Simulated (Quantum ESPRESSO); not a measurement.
# Bands by layer and vacuum level of monolayer SiS2, strain +1 %, part 4 of 4

Wanted: the bands by layer, the work function or ionisation potential, and valence spectra of monolayer SiS2, strain +1 %.

Quantum ESPRESSO 7.5; DFT, PBEsol, plane waves, ultrasoft GBRV pseudopotentials, scalar-relativistic.

So far, gap on the path (eV): step 3 (planar potential and vacuum level) 3.32.

## Step 5: Bands by layer (continued)

A(k,E), middle over k along the path and E. Zero: valence-band maximum.

Values in eV⁻¹, 12 rows by 16 columns, each cell a mean:
```
0.79 0.86 0.95 0.98 0.95 0.84 0.84 0.92 0.96 0.90 0.86 0.83 0.84 0.87 0.83 0.79
1.11 1.05 1.04 1.05 1.05 1.04 1.04 0.98 0.96 0.96 0.96 0.98 0.95 0.91 1.03 1.13
0.83 0.80 0.69 0.62 0.63 0.59 0.52 0.55 0.58 0.63 0.86 1.01 0.99 0.93 0.83 0.82
0.09 0.18 0.25 0.28 0.28 0.33 0.41 0.41 0.40 0.36 0.19 0.09 0.10 0.10 0.08 0.08
0.02 0.02 0.02 0.02 0.02 0.02 0.02 0.03 0.03 0.02 0.02 0.02 0.02 0.02 0.02 0.02
0.02 0.02 0.02 0.02 0.02 0.02 0.02 0.02 0.02 0.02 0.02 0.02 0.02 0.02 0.02 0.02
0.18 0.22 0.26 0.28 0.26 0.23 0.24 0.25 0.25 0.25 0.26 0.26 0.24 0.21 0.20 0.18
0.60 0.53 0.48 0.46 0.46 0.46 0.41 0.37 0.37 0.40 0.41 0.41 0.43 0.47 0.54 0.60
0.40 0.49 0.58 0.62 0.62 0.64 0.64 0.64 0.63 0.59 0.56 0.55 0.53 0.48 0.43 0.39
0.51 0.43 0.31 0.23 0.26 0.31 0.37 0.44 0.45 0.46 0.47 0.48 0.47 0.49 0.51 0.53
0.56 0.59 0.66 0.70 0.70 0.69 0.69 0.67 0.67 0.68 0.67 0.65 0.67 0.65 0.61 0.56
0.44 0.44 0.43 0.42 0.39 0.26 0.17 0.12 0.10 0.11 0.14 0.16 0.23 0.33 0.40 0.44
```
Columns: k along the path (Å⁻¹) from 0 to 1.84; rows upwards: E (eV) from -5.60 to 6.82.

Peaks of A(k,E) at the labelled points: for each region the eleven nearest the zero at most, each over 6 % of that point's highest, and the highest may be left out; weight and spread sum the levels within three half widths or 0.3 eV, so near peaks share levels. Peaks of the spectral function, the first 40 of 132 rows:

```csv
point,weight on,E (eV),A (1/eV),weight near the peak,rms spread of levels (eV)
X,total,-4.38,6.717,2,0
X,total,-3.72,7.1,2,0
X,total,-3.38,7.098,2,0
X,total,-2.66,6.717,2,0
X,total,-1.7,7.546,4,0.155
X,total,-1.38,10,4,0.063
X,total,-0.64,11.72,4,0.038
X,total,-0.16,7.047,2,0
X,total,4.02,7.107,2,0
X,total,4.34,7.252,2,0
X,total,4.94,7.162,2,0
X,top,-4.38,1.25,0.365,0
X,top,-3.72,1.595,0.454,0
X,top,-3.38,1.416,0.391,0
X,top,-2.66,1.654,0.494,0
X,top,-1.7,2.115,1.123,0.155
X,top,-1.38,2.656,1.038,0.063
X,top,-0.64,2.785,0.944,0.038
X,top,-0.16,1.872,0.537,0
X,top,4.02,1.767,0.504,0
X,top,4.34,1.608,0.438,0
X,top,4.94,1.541,0.427,0
X,middle,-4.38,1.15,0.343,0
X,middle,-3.72,1.011,0.281,0
X,middle,-3.38,1.082,0.307,0
X,middle,-2.66,1.037,0.311,0
X,middle,-1.7,1.068,0.528,0.154
X,middle,-1.38,1.072,0.396,0.062
X,middle,-0.66,1.01,0.342,0.038
X,middle,-0.16,0.524,0.144,0
X,middle,4.02,1.85,0.542,0
X,middle,4.34,1.279,0.334,0
X,middle,4.94,1.437,0.396,0
Γ,total,-4.18,7.944,3,0.062
Γ,total,-3.76,4.771,2,0.092
Γ,total,-3.58,5.17,3,0.141
Γ,total,-3.44,4.711,2,0.08
Γ,total,-2.24,4.69,4,0.12
Γ,total,-1.98,10.21,4,0.12
Γ,total,-1.48,9.093,3,0.039
```

States with weight above 0.08 nearest the zero at X of the zone, within the window kept, -5.9 to 6.8 eV (levels that the program groups as degenerate share a row):

```csv
E (eV),"weight, total","weight, top","weight, middle"
-3.73,2.00,0.45,0.28
-3.39,2.00,0.39,0.31
-2.65,2.00,0.49,0.31
-1.71,2.00,0.57,0.30
-1.40,2.00,0.55,0.23
-1.27,2.00,0.48,0.16
-0.68,2.00,0.46,0.18
-0.61,2.00,0.49,0.16
-0.16,2.00,0.54,0.14
4.01,2.00,0.50,0.54
```

States with weight above 0.08 nearest the zero at Γ of the zone, within the window kept, -5.9 to 6.8 eV (levels that the program groups as degenerate share a row):

```csv
E (eV),"weight, total","weight, top","weight, middle"
-1.54,1.00,0.23,0.12
-1.46,1.00,0.28,0.12
-1.45,1.00,0.30,0.13
-0.74,1.00,0.25,0.08
-0.72,1.00,0.26,0.06
-0.69,1.00,0.24,0.12
-0.31,1.00,0.26,0.10
-0.30,1.00,0.23,0.07
-0.29,1.00,0.26,0.08
-0.19,1.00,0.23,0.08
```

States with weight above 0.08 nearest the zero at Y of the zone, within the window kept, -5.9 to 6.8 eV (levels that the program groups as degenerate share a row):

```csv
E (eV),"weight, total","weight, top","weight, middle"
-3.62,2.00,0.35,0.39
-3.06,2.00,0.44,0.32
-2.34,2.00,0.46,0.32
-2.02,2.00,0.49,0.15
-1.54,2.00,0.59,0.22
-1.50,2.00,0.47,0.22
-0.62,2.00,0.54,0.20
-0.22,2.00,0.50,0.16
-0.20,2.00,0.50,0.11
3.37,2.00,0.35,0.41
```

States with weight above 0.08 nearest the zero at S of the zone, within the window kept, -5.9 to 6.8 eV (levels that the program groups as degenerate share a row):

```csv
E (eV),"weight, total","weight, top","weight, middle"
-3.59,2.00,0.37,0.38
-3.46,2.00,0.41,0.41
-2.27,2.00,0.44,0.23
-2.07,2.00,0.50,0.20
-1.75,2.00,0.57,0.20
-1.16,2.00,0.55,0.25
-0.76,2.00,0.52,0.15
-0.31,2.00,0.48,0.16
0.00,2.00,0.51,0.14
3.99,2.00,0.43,0.31
```

## Step 6: Summary of results

```yaml
ionisation_potential: 6.60 eV
electron_affinity_kohn_sham: 3.28 eV
```

In words: The valence top of monolayer SiS2, strain +1 % lies 6.60 eV below the vacuum and the lowest empty level 3.28 eV. The gap on the path is indirect, from a point between S and X to a point between Γ and Y. At 21.2 eV the valence spectrum has its highest listed peaks within 10.1 eV at 0.3 eV (S 3p), 0.6 eV (S 3p), 1.5 eV (S 3p), 2.3 eV (S 3p) and 3.7 eV (S 3p). At 1486.7 eV the valence spectrum has its highest listed peaks within 13 eV at 0.3 eV (S 3p), 0.6 eV (S 3p), 1.5 eV (S 3p), 5.4 eV (S 3s) and 11.7 eV (S 3s). The shell named is the one with most of the intensity, cross sections included, not always the one with most states there. In the main run, from 1486.7 eV towards hard X-rays the S 3s share grows by 21 points, as its cross section falls more slowly with photon energy than those of the shells it gains on. The structure comes from a computed Materials Project entry, not from a measurement. The strain counts from the parent's lattice, not from this functional's own. Where the k-mesh misses a band edge that the path finds, ionisation potential and affinity are moved to the path's edges (step: bands potential). The affinity uses the Kohn–Sham gap, which is too small, so the true affinity is lower and the true ionisation potential usually higher.

Measured cost of this study's runs, whether or not they are used above (PBEsol, SiS2, 12 atoms, cutoff 544.2 eV), on shared hosts:

| program | run | k-mesh | hardware | wall time |
| --- | --- | --- | --- | --- |
| Quantum ESPRESSO's pw.x | SCF | 4×6×1 | 8 MPI ranks of Arm Neoverse V2 | 90 s |
| Quantum ESPRESSO's pp.x and average.x | post-processing | 4×6×1 | 1 thread of Arm Neoverse V2 | 4 s |
| Quantum ESPRESSO's projwfc.x | projections | 4×6×1 | 8 MPI ranks of Arm Neoverse V2 | 1.9 s |
| Quantum ESPRESSO's pw.x | bands at fixed density | – | 8 MPI ranks of Arm Neoverse V2 | 3.4 min |

Each time is that of one step. Some steps read the files of earlier runs, which need not all be listed here.

[Logs are printed without paths, hosts, clocks, repeated set-up lines and the standing remarks that a program may print on its own settings, such as how far it seeks lower states.]

[Hosts, paths, dates, database ids (printed as entryN), source tags and the programs' standing remarks are cut or masked in the printed files.]

[Maps of the electrostatic potential energy from the unnamed code leave out the sawtooth potential of an applied field or a dipole correction, so their vacuum need not be flat; work functions include it.]
